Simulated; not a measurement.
# Mg_i (6-fold void) in MgS (F-43m): charge-transition levels and formation energies

Charge states of Mg_i (6-fold void) in MgS (F-43m), set against the band edges. Model: a cell of 54 host atoms with 1 Mg put in.

Main program and level: unnamed code; place-levels on r2SCAN runs: charge-transition levels and formation energies with image-charge correction and potential alignment at the atomic sites; PAW set soft_1.

### 1. The structure

The cell holds 55 atoms: 28 Mg and 27 S. Cell: a = 12.014 Å, b = 12.014 Å, c = 12.014 Å, α = 60.0°, β = 60.0°, γ = 60.0°. It derives from MgS (space group F-43m). Nearest the centre at fractional (0.708, 0.208, 0.208): Mg55 at 0.00 Å, S38 at 2.35 Å, Mg39 at 2.35 Å, Mg43 at 2.35 Å, S44 at 2.35 Å, S40 at 2.35 Å, Mg45 at 2.35 Å, S26 at 3.68 Å.

Structure file:

```xyz
55
Lattice="0.0000 8.4952 8.4952 8.4952 0.0000 8.4952 8.4952 8.4952 0.0000" Properties=species:S:1:pos:R:3 pbc="T T T"
Mg    0.0000    0.0000    0.0000
S     1.4159    1.4159    1.4159
Mg    2.8317    2.8317    0.0000
S     4.2476    4.2476    1.4159
Mg    5.6634    5.6634    0.0000
S     7.0793    7.0793    1.4159
Mg    2.8317    0.0000    2.8317
S     4.2476    1.4159    4.2476
Mg    5.6634    2.8317    2.8317
S     7.0793    4.2476    4.2476
Mg    8.4952    5.6634    2.8317
S     9.9110    7.0793    4.2476
Mg    5.6634    0.0000    5.6634
S     7.0793    1.4159    7.0793
Mg    8.4952    2.8317    5.6634
S     9.9110    4.2476    7.0793
Mg   11.3269    5.6634    5.6634
S    12.7427    7.0793    7.0793
Mg    0.0000    2.8317    2.8317
S     1.4159    4.2476    4.2476
Mg    2.8317    5.6634    2.8317
S     4.2476    7.0793    4.2476
Mg    5.6634    8.4952    2.8317
S     7.0793    9.9110    4.2476
Mg    2.8317    2.8317    5.6634
S     4.2476    4.2476    7.0793
Mg    5.6634    5.6634    5.6634
S     7.0793    7.0793    7.0793
Mg    8.4952    8.4952    5.6634
S     9.9110    9.9110    7.0793
Mg    5.6634    2.8317    8.4952
S     7.0793    4.2476    9.9110
Mg    8.4952    5.6634    8.4952
S     9.9110    7.0793    9.9110
Mg   11.3269    8.4952    8.4952
S    12.7427    9.9110    9.9110
Mg    0.0000    5.6634    5.6634
S     1.4159    7.0793    7.0793
Mg    2.8317    8.4952    5.6634
S     4.2476    9.9110    7.0793
Mg    5.6634   11.3269    5.6634
S     7.0793   12.7427    7.0793
Mg    2.8317    5.6634    8.4952
S     4.2476    7.0793    9.9110
Mg    5.6634    8.4952    8.4952
S     7.0793    9.9110    9.9110
Mg    8.4952   11.3269    8.4952
S     9.9110   12.7427    9.9110
Mg    5.6634    5.6634   11.3269
S     7.0793    7.0793   12.7427
Mg    8.4952    8.4952   11.3269
S     9.9110    9.9110   12.7427
Mg   11.3269   11.3269   11.3269
S    12.7427   12.7427   12.7427
Mg    3.5396    7.7872    7.7872
```

Known beforehand: the electronic dielectric constant, 4.14, and the static one, 6.73, computed on the host (DFPT, PBEsol, on the r2SCAN cell), and a cell off the functional's own equilibrium shifts the ionic part.

The cell's shortest repeat is 12.0 Å.

### 2. What was run first

Levels follow from differences of total energies between charge states, each relaxed by itself.

Random displacements of about 0.05 Å break the site symmetry at the start, so that the relaxation can reach a distorted minimum if there is one. Forces are taken at one point at (¼, ¼, ¼). The cell holds 1 electron more than the neutral one, with a uniform background that keeps it neutral on the whole. The electron count is odd, so at least one spin is unpaired; this run locks the moment at 1 μB.

The sampling was tested on the host first: at the k-points planned (1x1x1 shifted 0.25 0.25 0.25) its energy lies 0.020 eV an atom from the dense-mesh value, under the bound of 0.02 eV set for this test; that bounds the host's error, not the defect's.

One state's input; the others differ in charge, spin, start and seed, and in occupations where the table says so.

Contents of qm1_M1.relax/input.yaml:

```yaml
crystal:
  lattice:
    - [0.0, 2.83172021, 2.83172021]
    - [2.83172021, 0.0, 2.83172021]
    - [2.83172021, 2.83172021, 0.0]
  atoms:
    - { symbol: Mg, position: [0.0, 0.0, 0.0] }
    - { symbol: S, position: [0.25, 0.25, 0.25] }
  supercell: [3, 3, 3]
  defects:
    - { interstitial: { symbol: Mg, position: [0.708333, 0.208333, 0.208333] } }
total_charge: -1
basis:
  ecutwfc: 500
  xc_grid: 2
hamiltonian:
  xc: r2scan
  pseudopotentials: { kind: paw, paw: { folder: soft_1 } }
kpoints:
  mp_grid: { grid: [1, 1, 1], shift: [0.25, 0.25, 0.25] }
magnetization:
  spin_polarized: true
  initial_magnetization: 1
  spin_locking: { lock_magnetization: hard }
scf:
  occupations: { method: fixed }
  max_iter: 100
output:
  forces: true
  charged_corrections: { epsilon: 4.14, static_epsilon: 6.73 }
relax:
  f_tol: 0.02
  max_steps: 80
  random_displacement: { amplitude: 0.05, seed: 7562 }
checkpoint:
  write: "../qm1_M1.relax.run"
  compress: false
  write_wavefunctions: true
  write_every: 100000
```

Run with:

```bash
$ dft run input.yaml --threads 4 --pin off --max-ram 15073MiB --backend cpu --events-out ev --progress --plain --runs-dir out
```

Defect states can disperse in a cell of this size, so the energy is taken again at a 2×2×2 shifted mesh, on the relaxed structure.

The run of this state that the levels use, under r2SCAN:

Contents of qm1_M1.point/input.yaml:

```yaml
crystal:
  checkpoint: "../qm1_M1.relax.run"
  host: checkpoint
total_charge: -1
basis:
  ecutwfc: 500
  xc_grid: 2
hamiltonian:
  xc: r2scan
  pseudopotentials: { kind: paw, paw: { folder: soft_1 } }
kpoints:
  mp_grid: { grid: [2, 2, 2], shift: [0.5, 0.5, 0.5] }
magnetization:
  spin_polarized: true
  initial_magnetization: 1
  spin_locking: { lock_magnetization: hard }
scf:
  occupations: { method: fermi_dirac, width: 0.01 }
  max_iter: 100
output:
  forces: true
  eigenvalues: true
  charged_corrections:
    epsilon: 4.14
    static_epsilon: 6.73
    defect_position: [0.708333, 0.208333, 0.208333]
  eigenstates: { localisation: true }
  populations: true
  efg: {}
checkpoint:
  read: "../qm1_M1.relax.run"
  write: "../qm1_M1.point.run"
  compress: false
  write_wavefunctions: false
  write_every: 100000
```

Relaxations under r2SCAN at one point at (¼, ¼, ¼); times on 4 threads of Arm Neoverse V1, shared host:

```
charge  moment (μB)  occupations    outcome  steps  largest displacement against the far atoms (Å)     time
    −1            1        fixed  converged     25                                            1.09   27 min
     0            0        fixed  converged     13                                            0.97  5.4 min
    +1            1        fixed  converged     17                                            1.10   18 min
    +2            0        fixed  converged     13                                            1.21  5.2 min
     0            2        fixed  converged     20                                            1.11   20 min
```

Single points under r2SCAN at a 2×2×2 shifted mesh; times on 4 threads of Arm Neoverse V1, shared host:

| charge | moment (μB) | occupations | outcome | time |
| --- | --- | --- | --- | --- |
| −1 | 1 | fermi-dirac | converged | 7.1 min |
| 0 | 0 | fermi-dirac | converged | 3.2 min |
| +1 | 1 | fermi-dirac | converged | 7.8 min |
| +2 | 0 | fermi-dirac | converged | 2.5 min |
| 0 | 2 | fermi-dirac | converged | 8.6 min |

Distances (Å) from Mg55 to the nearest atoms after relaxation with r2SCAN:

| charge | moment (μB) | 1. | 2. | 3. | 4. | 5. | 6. |
| --- | --- | --- | --- | --- | --- | --- | --- |
| −1 | 1 | S 2.43 | S 2.45 | S 2.48 | S 2.48 | Mg 2.76 | Mg 2.76 |
| 0 | 0 | S 2.45 | S 2.46 | S 2.46 | S 2.59 | Mg 2.75 | Mg 2.78 |
| 0 | 2 | S 2.40 | S 2.41 | S 2.44 | S 2.44 | Mg 2.88 | Mg 2.88 |
| +1 | 1 | S 2.43 | S 2.43 | S 2.43 | S 2.45 | Mg 2.86 | Mg 2.89 |
| +2 | 0 | S 2.38 | S 2.38 | S 2.38 | S 2.38 | Mg 3.05 | Mg 3.05 |

### 3. Levels against the band edges, r2SCAN

A charged cell interacts with its images and the background, and its potential has another zero than the host's. place-levels removes the first by a point-charge model, screened by the static dielectric constant since the ions have relaxed around the charge, and the second by comparing potentials at atoms far from the defect.

The host is a run of the defect-free crystal in the same cutoffs, grids and k-points, so that basis and sampling errors cancel in part in the differences. The host is run in a cell of 2 atoms on a matching mesh. Its band edges are searched through the zone by a band path, so the gap is smaller than, or equal to, that on the mesh. Chemical potentials are energies per atom of Mg (hcp), run with the same functional and cutoff.

Contents of levels.point.yaml:

```yaml
host:
  run: host.point.run
states: [qm1_M1.point.run, q0.point.run, qp1_M1.point.run, qp2.point.run, q0_M2.point.run]
geometry_from:
  qm1_M1.point.run: qm1_M1.relax.run
  q0.point.run: q0.relax.run
  qp1_M1.point.run: qp1_M1.relax.run
  qp2.point.run: qp2.relax.run
  q0_M2.point.run: q0_M2.relax.run
  host.point.run: host.relax.run
chemical_potentials:
  Mg:
    energy: -1926.407918
    dataset: "<sha256 of the dataset>"
epsilon: 4.14
static_epsilon: 6.73
vertical:
  - { from: qm1_M1.point.run, to: qm1_M1.point_neutral.run }
  - { from: qp1_M1.point.run, to: qp1_M1.point_neutral.run }
  - { from: qp2.point.run, to: qp2.point_neutral.run }
```

Run with:

```bash
$ dft place-levels levels.point.yaml -- --threads 4 --pin off --max-ram 15073MiB
```

Numbers of over 12 decimals in the logs are rounded to 6 here.

The program printed:

```text
[... repeated set-up lines and file paths are left out, and long positions are rounded to six places ...]
(+2/+1) 3.479 eV above the valence edge, 0.664 eV under the conduction edge
(+1/0) 4.033 eV above the valence edge, 0.110 eV under the conduction edge
(0/-1) 4.479 eV above the valence edge, in the conduction band
formation energy of charge +2: -3.450 eV with the Fermi level at the valence edge
formation energy of charge +1: +0.028 eV with the Fermi level at the valence edge
formation energy of charge 0: +4.061 eV with the Fermi level at the valence edge
formation energy of charge -1: +8.539 eV with the Fermi level at the valence edge
vertical -1 to 0: no energy, since no alignment is typed
  the change from vertical[0].from (qm1_M1.point.run) to vertical[0].to (qm1_M1.point_neutral.run): by its spins about the atoms it stands at 0.217 0.952 0.951, with an rms radius of about 3.6 Å (2.3 2.0 2.0 Å across the planes of the cell's vectors); [...]
vertical +1 to 0: no energy, since no alignment is typed
  the change from vertical[1].from (qp1_M1.point.run) to vertical[1].to (qp1_M1.point_neutral.run): by its spins about the atoms it stands at 0.731 0.187 0.186, with an rms radius of about 3.4 Å (1.8 2.1 2.1 Å across the planes of the cell's vectors); [...]
vertical +2 to 0: no energy, since no alignment is typed
  the change from vertical[2].from (qp2.point.run) to vertical[2].to (qp2.point_neutral.run): by its potential at epsilon 4.14 it stands at 0.763 0.100 0.102, with an rms radius of about 5.3 Å (3.1 3.1 3.1 Å across the planes of the cell's vectors); [...]
  edges by r2scan, gap 4.143 eV; the host is sampled to repeats of 24.03 Å
  the defect's cells are sampled to repeats of 24.03 Å, like sampling
  charge +2: -78494.1686 eV with its correction of +1.405 eV, at epsilon 6.73, aligned at sites: +0.1249 eV, mean over 16 atomic sites at or beyond 6.01 Å from the defect at [0.7083, 0.2083, 0.2083], with +0.000000 for the charge's moments and without [...]
  charge +1: -78487.8787 eV with its correction of +0.431 eV, at epsilon 6.73, aligned at sites: +0.1425 eV, mean over 16 atomic sites at or beyond 6.01 Å from the defect at [0.7083, 0.2083, 0.2083], with +0.000000 for the charge's moments and without [...]
  charge 0: +0.000 eV for its dipole among its images, +0.272 omitted
  charge -1: -78473.7448 eV with its correction of +0.070 eV, at epsilon 6.73, aligned at sites: +0.2189 eV, mean over 16 atomic sites at or beyond 6.01 Å from the defect at [0.7083, 0.2083, 0.2083], with -0.000001 for the charge's moments and without [...]
  charge 0: states[1] (q0.point.run) stands 0.072 eV higher, with a moment of 0.00 μB against 2.00
  of states[3] (qp2.point.run): it parts from the run at its places by a charge that spreads by about 3.1 Å along one vector (1.7 Å or more is wide), by its potential at epsilon 4.14, taken for that of held ions (one typed too small widens it), where the cell [...]
  of states[2] (qp1_M1.point.run): it parts from the run at its places by a charge that spreads by about 2.1 Å along one vector (1.7 Å or more is wide), by the spins about the atoms, where the cell does not tell a trapped carrier from a band state. [...]
  of states[4] (q0_M2.point.run): its alignment with the host at atomic sites is doubtful: the mean over the far sites moves by -0.0623 eV from their farther parts to their nearer, more than 0.05 eV. [...]
  of states[0] (qm1_M1.point.run): it parts from the run at its places by a charge that spreads by about 2.3 Å along one vector (1.7 Å or more is wide), by the spins about the atoms, where the cell does not tell a trapped carrier from a band state. [...]
  of vertical[0].from (qm1_M1.point.run): stability_check_not_made; [...]
  vertical[0].to (qm1_M1.point_neutral.run): levels filled in part (TS 0.005 eV): its energy is of no whole electron's
  of vertical[1].from (qp1_M1.point.run): stability_check_not_made; [...]
  of vertical[2].from (qp2.point.run): it parts from the run at its places by a charge that spreads by about 3.1 Å along one vector (1.7 Å or more is wide), by its potential at epsilon 4.14, taken for that of held ions (one typed too small widens it), where [...]
```

Run time: 0.56 s. Hardware: 4 threads of Arm Neoverse V1, shared host.

Levels between the charges placed, in eV above the valence top:

```csv
,gap (eV),(+2/+1),(+1/0),(0/−1)
r2SCAN,4.14,3.48,4.03,4.48
```

Corrections by state:

```
charge  moment (μB)  image terms and alignment (eV)  band filling (eV)  ε used  over the lowest of its charge, as the program ranks them, band filling apart (eV)
    +2          0.0                           1.405                  -    6.73                                                                              0.000
    +1          1.0                           0.431                  -    6.73                                                                              0.000
     0          2.0                           0.000                  -       -                                                                              0.000
    −1          1.0                           0.070                  -    6.73                                                                              0.000
     0          0.0                           0.000                  -       -                                                                              0.072
```

The charged structures listed were also run neutral, and place-levels reads from each pair, by the potential or the spins, how wide the charge is by which they differ; that can be the carrier of either run.

| charge | rms radius (Å) | spread where it is widest against the cell (Å) | wide from (Å) | reading |
| --- | --- | --- | --- | --- |
| +2 | 5.3 | 3.07 | 1.70 | wide |
| +1 | 3.4 | 2.08 | 1.70 | wide |
| −1 | 3.6 | 2.26 | 1.70 | wide |

The neutral runs of these pairs need not share the spin of the lowest neutral state, and very wide values only mean spread over the cell.

From the program's caveats on the states, each cut to its opening words:

- charge +2: it parts from the run at its places by a charge that spreads by about 3.1 Å along one vector (1.7 Å or more is wide), by its potential at epsilon 4.14, taken [...]
- charge +2: its alignment with the host at atomic sites is doubtful: the mean over the far sites moves by -0.0714 eV from their farther parts to their nearer, more than [...]
- charge +1 (1 μB): it parts from the run at its places by a charge that spreads by about 2.1 Å along one vector (1.7 Å or more is wide), by the spins about the atoms, where the [...]
- charge +1 (1 μB), 0 (2 μB), −1 (1 μB): flagged: stability check not made
- charge 0 (2 μB): its alignment with the host at atomic sites is doubtful: the mean over the far sites moves by -0.0623 eV from their farther parts to their nearer, more than [...]
- charge 0 (2 μB): the far atoms show a dipole or second moment of the defect's charge, for which the correction takes or leaves out 0.272 eV: further moments aren't read, and [...]
- charge 0 (2 μB): its displacements don't fall off away from the defect: farther atoms stand 0.026 Å off the host's places
- charge −1 (1 μB): it parts from the run at its places by a charge that spreads by about 2.3 Å along one vector (1.7 Å or more is wide), by the spins about the atoms, where the [...]
- charge −1 (1 μB): the far atoms show a dipole or second moment of the defect's charge, for which the correction takes or leaves out 0.427 eV: further moments aren't read, and [...]

Chemical potentials of the elements' reference phases, run alike. Formation energy by charge state (elemental references; gap 4.14 eV):

```
charge  at valence top (eV)  at conduction bottom (eV)  correction included (eV)
    +2                -3.45                       4.83                      1.40
    +1                 0.03                       4.17                      0.43
     0                 4.06                       4.06                      0.00
    −1                 8.54                       4.40                      0.07
```

```
Fermi level (eV)  lowest formation energy (eV)
            0.00                         -3.45
            0.38                         -2.70
            0.75                         -1.95
            1.13                         -1.19
            1.51                         -0.44
            1.88                          0.31
            2.26                          1.07
            2.64                          1.82
            3.01                          2.58
            3.39                          3.33
            3.77                          3.79
            4.14                          4.06
```

### 4. The same at the relaxations' own k-points

The relaxations' own energies give the levels at their sampling, for comparison.

Contents of levels.relax_mesh.yaml:

```yaml
host:
  run: host.relax.run
states: [qm1_M1.relax.run, q0.relax.run, qp1_M1.relax.run, qp2.relax.run, q0_M2.relax.run]
chemical_potentials:
  Mg:
    energy: -1926.407918
    dataset: "<sha256 of the dataset>"
```

Run with:

```bash
$ dft place-levels levels.relax_mesh.yaml -- --threads 4 --pin off --max-ram 15073MiB
```

The program printed:

```text
(+2/+1) 3.406 eV above the valence edge, 0.725 eV under the conduction edge
(+1/0) 3.936 eV above the valence edge, 0.196 eV under the conduction edge
(0/-1) 4.419 eV above the valence edge, in the conduction band
formation energy of charge +2: -3.409 eV with the Fermi level at the valence edge
formation energy of charge +1: -0.003 eV with the Fermi level at the valence edge
formation energy of charge 0: +3.933 eV with the Fermi level at the valence edge
formation energy of charge -1: +8.352 eV with the Fermi level at the valence edge
  edges by r2scan, gap 4.131 eV; the host is sampled to repeats of 12.01 Å
[... the lines on each state left out ...]
```

Elapsed: 0.18 s, on 4 threads.

Levels between neighbouring charges, in eV above the valence top:

```
                        gap (eV)  (+2/+1)  (+1/0)  (0/−1)
one point at (¼, ¼, ¼)      4.13     3.41    3.94    4.42
  a 2×2×2 shifted mesh      4.14     3.48    4.03    4.48
```

Going from one point at (¼, ¼, ¼) to a 2×2×2 shifted mesh moves the levels that carry no band-filling term by up to 0.10 eV and formation energies against the elements by up to 0.19 eV.

### 5. Outcome

| Property | Result |
| --- | --- |
| gap of the host | 4.14 eV (r2SCAN) |
| level (plus 2/plus 1) | 3.48 eV above the valence top |
| level (plus 1/0) | 4.03 eV above the valence top |
| level (0/minus 1) | 4.48 eV above the valence top, past the conduction bottom |
| lowest of the charges placed, just above the valence top (0.02 eV) | +2 |
| lowest of the charges placed, just below the conduction bottom (0.02 eV) | 0 |
| lowest formation energy at mid-gap of the charges run, elemental references | 0.69 eV |

Of the charges placed (−1, 0, +1 and +2), the lowest changes at 3.48 eV (+2/+1) and 4.03 eV (+1/0) above the valence top, in a gap of 4.14 eV. (+2/+1) and (+1/0) lie nearer to a band edge than the share of the finite-size correction in them (0.97 and 0.43 eV), and that correction holds for a localised charge alone. (+1/0) lies 0.11 eV from a band edge, less than the doubt on such levels. Charges above +2 were not placed, so these runs say nothing of levels that involve them. States placed: +2 at 0 μB; +1 at 1 μB; 0 at 2 μB and 0 μB; −1 at 1 μB. Other spin states or structures, where not listed, weren't placed. At charge −1, 0, +1 and +2 the atom put in ends up to 1.2 Å from its starting place, so the name tells the start alone and the levels can join different sites. Going from one point at (¼, ¼, ¼) to a 2×2×2 shifted mesh moves the levels that carry no band-filling term by up to 0.10 eV and formation energies against the elements by up to 0.19 eV. The program doubts the alignment of potentials for at least one state, a sign that the cell is small. Keep in mind: r2SCAN makes the gap too small and tends to spread out bound carriers.

[Logs are printed without paths, hosts, clocks, repeated set-up lines and the standing remarks that a program may print on its own settings, such as how far it seeks lower states.]

[Hosts, paths, dates, database ids (printed as entryN), source tags and the programs' standing remarks are cut or masked in the printed files.]

[Where a table of states has a column of steps, it counts the stored structures, which are thinned; the runs took as many ionic steps or more.]

[A defect's name tells the site on which it was built; relaxed atoms can leave that site.]

[For some hosts the program warned that the k-mesh of the response run may be too coarse for force constants and the static dielectric constant; such warnings are not shown here.]
